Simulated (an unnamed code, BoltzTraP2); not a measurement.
# Band extrema and thermoelectric coefficients of MgO, part 4 of 4

Aim: where do the bands of MgO have their extrema, how heavy are electrons and holes, and what Seebeck coefficient follows?

unnamed code; DFT PBEsol, scalar-relativistic, plane waves, PAW.

So far, gap on the ground-state mesh (eV): step 2 (a first look on a coarse mesh) 3.34; step 3 (relaxing the structure) 3.36; step 4 (tight relaxation) 3.36; step 6 (effective masses) 3.36.

## 8. BoltzTraP2

BoltzTraP2 reads the same dense bands, as an independent check.

This step: DFT PBEsol, scalar-relativistic, plane waves, PAW; rigid bands, constant relaxation time (BoltzTraP2 26.3.1).

Command:

```sh
$ btp2 -vv -n 2 interpolate -m 3 -e -0.13 -E 0.13 boltztrap.boltztrap
$ btp2 -vv -n 2 integrate interpolation.bt2 300:801:250
```

Numbers of over 12 decimals in the logs are rounded to 6 here.

Output:

```text
[... loader messages cut ...]
INFO    │ successfully loaded a VASP calculation
INFO    │ Fermi energy: 0.240579
INFO    │ Number of independent second-order linear response tensors: 2
INFO    │ Nvalence (before BANDANA) = 32.0
INFO    │ BANDANA output
INFO    │ 11 0.063695 0.153063 True
INFO    │ 12 0.089235 0.158133 True
INFO    │ 13 0.101720 0.164210 True
INFO    │ 14 0.133236 0.165113 True
INFO    │ 15 0.135067 0.178869 True
INFO    │ 16 0.302289 0.485244 True
INFO    │ Nvalence (after BANDANA chops off low and high lying bands) = 10.0
INFO    │ there are 427 irreducible k points in the input
INFO    │ 1281 irreducible k points have been requested
INFO    │ 24 unique rotations
INFO    │ 30744 total k points in the sphere
INFO    │ 1546 irreducible k points have been generated
INFO    │ the interpolation took 0.52 s
INFO    │ about to save the results to <dir>
INFO    │ saving the results took 0.0569 s
INFO    │ successfully loaded a BT2 calculation
INFO    │ Fermi energy: 0.240579
INFO    │ sucessfully loaded interpolation.bt2
INFO    │ rebuilding the bands took 0.291 s
INFO    │ computing the DOS took 0.208 s
INFO    │ smoothing the DOS took 0.000591 s
INFO    │ Temperatures: [300. 550. 800.]
INFO    │ Fermi level from DFT: 0.240579
INFO    │ Refined Fermi level: 0.240783
INFO    │ Intrinsic chemical potential for each T: [0.24078343 0.24078343 0.24078343]
INFO    │ Chemical potentials: [0.08749845 0.08797302 0.08844759 0.08892215 0.08939672 0.08987129
INFO    │  ...
INFO    │ computing the FD moments took 0.226 s
INFO    │ trace output file: interpolation.trace
INFO    │ conductivity/seebeck output file: interpolation.condtens
INFO    │ Hall coefficient output file: interpolation.halltens
INFO    │ JSON output file: interpolation.btj
```

Wall time 4.5 s (2 threads of Arm Neoverse V2, shared host); peak memory 0.45 GiB; 4.8 s of CPU time.

Resolved: 1.6 or more steps of the interpolation mesh to the thermal or Fermi wavevector, and some 400 points in the thermal shell; interpolated between the rows of .condtens and .halltens to the stated doping; y agrees with x. Transport, by row:

| T (K) | doping (cm^-3, + holes) | mu - E_VBM (eV) | S x (uV/K) | S z (uV/K) | sigma/tau x (1/(Ω m s)) | sigma/tau z (1/(Ω m s)) | kappa_e/tau x (W/(m K s)) | kappa_e/tau z (W/(m K s)) | R_H xyz, B along z (cm³/C) | resolved by the mesh |
| --- | --- | --- | --- | --- | --- | --- | --- | --- | --- | --- |
| 300 | -1.00e21 | 4.231 | -22.7 | -10.5 | 5.44e19 | 5.77e19 | 4.33e14 | 4.16e14 | -0.00643 | no |
| 300 | -3.00e20 | 3.791 | -15.4 | -20.4 | 2.15e19 | 2.02e19 | 1.32e14 | 1.46e14 | -0.0196 | no |
| 300 | -1.00e20 | 3.576 | -50.6 | -44.9 | 7.32e18 | 8.14e18 | 5.39e13 | 4.87e13 | -0.0631 | no |
| 300 | -3.00e19 | 3.453 | -94.7 | -96.3 | 2.28e18 | 2.37e18 | 1.60e13 | 1.49e13 | -0.213 | no |
| 300 | -1.00e19 | 3.393 | -170.2 | -173 | 8.00e17 | 7.73e17 | 4.56e12 | 4.78e12 | -0.619 | no |
| 300 | -1.00e18 | 3.317 | -351.3 | -355.1 | 8.12e16 | 7.84e16 | 4.67e11 | 4.50e11 | -6.17 | no |
| 300 | 1.00e18 | 0.1208 | 638.6 | 599.3 | 5.03e15 | 4.36e16 | 3.24e10 | 2.12e11 | 5.96 | yes |
| 300 | 1.00e19 | 0.0605 | 441.3 | 401.9 | 5.03e16 | 4.33e17 | 3.26e11 | 2.12e12 | 0.595 | yes |
| 300 | 3.00e19 | 0.0306 | 348.8 | 309.6 | 1.51e17 | 1.28e18 | 9.80e11 | 6.34e12 | 0.198 | yes |
| 300 | 1.00e20 | -0.0057 | 251.2 | 213.9 | 5.07e17 | 4.05e18 | 3.31e12 | 2.05e13 | 0.059 | yes |
| 300 | 3.00e20 | -0.0474 | 171 | 133.2 | 1.54e18 | 1.10e19 | 1.04e13 | 5.68e13 | 0.0192 | yes |
| 300 | 1.00e21 | -0.116 | 103.7 | 66.8 | 5.22e18 | 2.73e19 | 3.72e13 | 1.69e14 | 0.00512 | yes |
| 550 | -1.00e21 | 4.228 | -24.6 | -23.7 | 5.61e19 | 5.67e19 | 7.41e14 | 7.30e14 | -0.00623 | yes |
| 550 | -3.00e20 | 3.788 | -43.7 | -41.7 | 2.01e19 | 2.02e19 | 2.58e14 | 2.65e14 | -0.0208 | no |
| 550 | -1.00e20 | 3.568 | -85.6 | -84.4 | 7.36e18 | 7.58e18 | 8.80e13 | 8.90e13 | -0.0621 | no |
| 550 | -3.00e19 | 3.436 | -157.7 | -160.2 | 2.29e18 | 2.32e18 | 2.55e13 | 2.56e13 | -0.208 | no |
| 550 | -1.00e19 | 3.359 | -240.1 | -243.6 | 7.77e17 | 7.74e17 | 8.20e12 | 8.21e12 | -0.624 | no |
| 550 | -1.00e18 | 3.238 | -432.3 | -436.1 | 7.84e16 | 7.76e16 | 8.04e11 | 8.04e11 | -6.23 | no |
| 550 | 1.00e18 | 0.2722 | 743.3 | 686.3 | 5.13e15 | 3.18e16 | 6.78e10 | 2.96e11 | 5.26 | yes |
| 550 | 1.00e19 | 0.1627 | 545.6 | 488.4 | 5.14e16 | 3.17e17 | 6.87e11 | 2.98e12 | 0.525 | yes |
| 550 | 3.00e19 | 0.1097 | 451.7 | 394.6 | 1.54e17 | 9.43e17 | 2.07e12 | 8.94e12 | 0.174 | yes |
| 550 | 1.00e20 | 0.0496 | 350.7 | 293.8 | 5.15e17 | 3.06e18 | 6.94e12 | 2.97e13 | 0.0519 | yes |
| 550 | 3.00e20 | -0.0108 | 263.2 | 206.9 | 1.55e18 | 8.56e18 | 2.12e13 | 8.85e13 | 0.0168 | yes |
| 550 | 1.00e21 | -0.0928 | 180.6 | 127.8 | 5.18e18 | 2.34e19 | 7.34e13 | 2.91e14 | 0.00461 | yes |
| 800 | -1.00e21 | 4.223 | -32.7 | -33.9 | 5.58e19 | 5.60e19 | 1.06e15 | 1.06e15 | -0.00625 | yes |
| 800 | -3.00e20 | 3.78 | -64.9 | -62.6 | 1.99e19 | 2.00e19 | 3.62e14 | 3.67e14 | -0.0209 | yes |
| 800 | -1.00e20 | 3.554 | -117.6 | -117.1 | 7.22e18 | 7.39e18 | 1.20e14 | 1.21e14 | -0.0624 | no |
| 800 | -3.00e19 | 3.407 | -200.5 | -202.1 | 2.25e18 | 2.28e18 | 3.49e13 | 3.48e13 | -0.208 | yes |
| 800 | -1.00e19 | 3.311 | -287.8 | -290.2 | 7.58e17 | 7.64e17 | 1.14e13 | 1.14e13 | -0.624 | yes |
| 800 | -1.00e18 | 3.143 | -482.7 | -485.4 | 7.63e16 | 7.66e16 | 1.13e12 | 1.13e12 | -6.24 | yes |
| 800 | 1.00e18 | 0.4483 | 825.1 | 764.3 | 5.04e15 | 2.40e16 | 1.07e11 | 4.35e11 | 4.85 | yes |
| 800 | 1.00e19 | 0.2893 | 627.3 | 566.3 | 5.04e16 | 2.40e17 | 1.09e12 | 4.37e12 | 0.484 | yes |
| 800 | 3.00e19 | 0.2131 | 533.2 | 472.3 | 1.51e17 | 7.15e17 | 3.26e12 | 1.31e13 | 0.161 | yes |
| 800 | 1.00e20 | 0.1282 | 431.1 | 370.8 | 5.04e17 | 2.35e18 | 1.09e13 | 4.36e13 | 0.0481 | yes |
| 800 | 3.00e20 | 0.0473 | 340.9 | 282.7 | 1.51e18 | 6.74e18 | 3.26e13 | 1.30e14 | 0.0158 | yes |
| 800 | 1.00e21 | -0.0515 | 251.1 | 200.2 | 5.00e18 | 1.98e19 | 1.08e14 | 4.21e14 | 0.00457 | yes |

Where its mesh resolves the carriers it lies within 1 µV/K of the own sums, in the mean over directions.

## 9. What came out

```yaml
gap: 3.358 eV, direct
valence_band_maximum: Γ
conduction_band_minimum: Γ
electron_masses_m: 0.329, 0.34, 0.34
hole_masses_m: 0.353, 2.94, 3.48
seebeck_coefficient_at_300_k_n_type_1e19_cm_minus3_x_y_z: -170, -170, -171 µV/K
seebeck_coefficient_at_300_k_p_type_1e19_cm_minus3_x_y_z: 441, 441, 402 µV/K
```

**Reading.** MgO has a direct gap of 3.36 eV at this level, from Γ to Γ, with conductivity masses of 0.34 mₑ (from the curvature) for electrons and 0.87 mₑ for holes. The conduction valley is nearly isotropic. At 1e20 cm⁻³ and 300 K the power factor over τ is larger for holes, by a factor of 4.7; equal relaxation times are assumed, which favours heavy bands. BoltzTraP2 and the finer own interpolation differ by 0 µV/K in the median over 6 shared points, 1 at most. Between 1e17 and 1e18 cm⁻³ the Seebeck coefficient of holes falls by 198 µV/K, the (k/e) ln 10 = 198 µV/K a decade of a non-degenerate gas. Semilocal functionals usually give gaps that are too small, and light masses that are too light along with them. Heavy hole masses rest on level differences of a few meV, which the changing plane-wave count disturbs at this cutoff; they can be off by a quarter.

[Launcher and loader lines and one remark on files are left out of these logs.]

[Logs are printed without paths, hosts, clocks, repeated set-up lines and the standing remarks that a program may print on its own settings, such as how far it seeks lower states.]

[Hosts, paths, dates, database ids (printed as entryN), source tags and the programs' standing remarks are cut or masked in the printed files.]
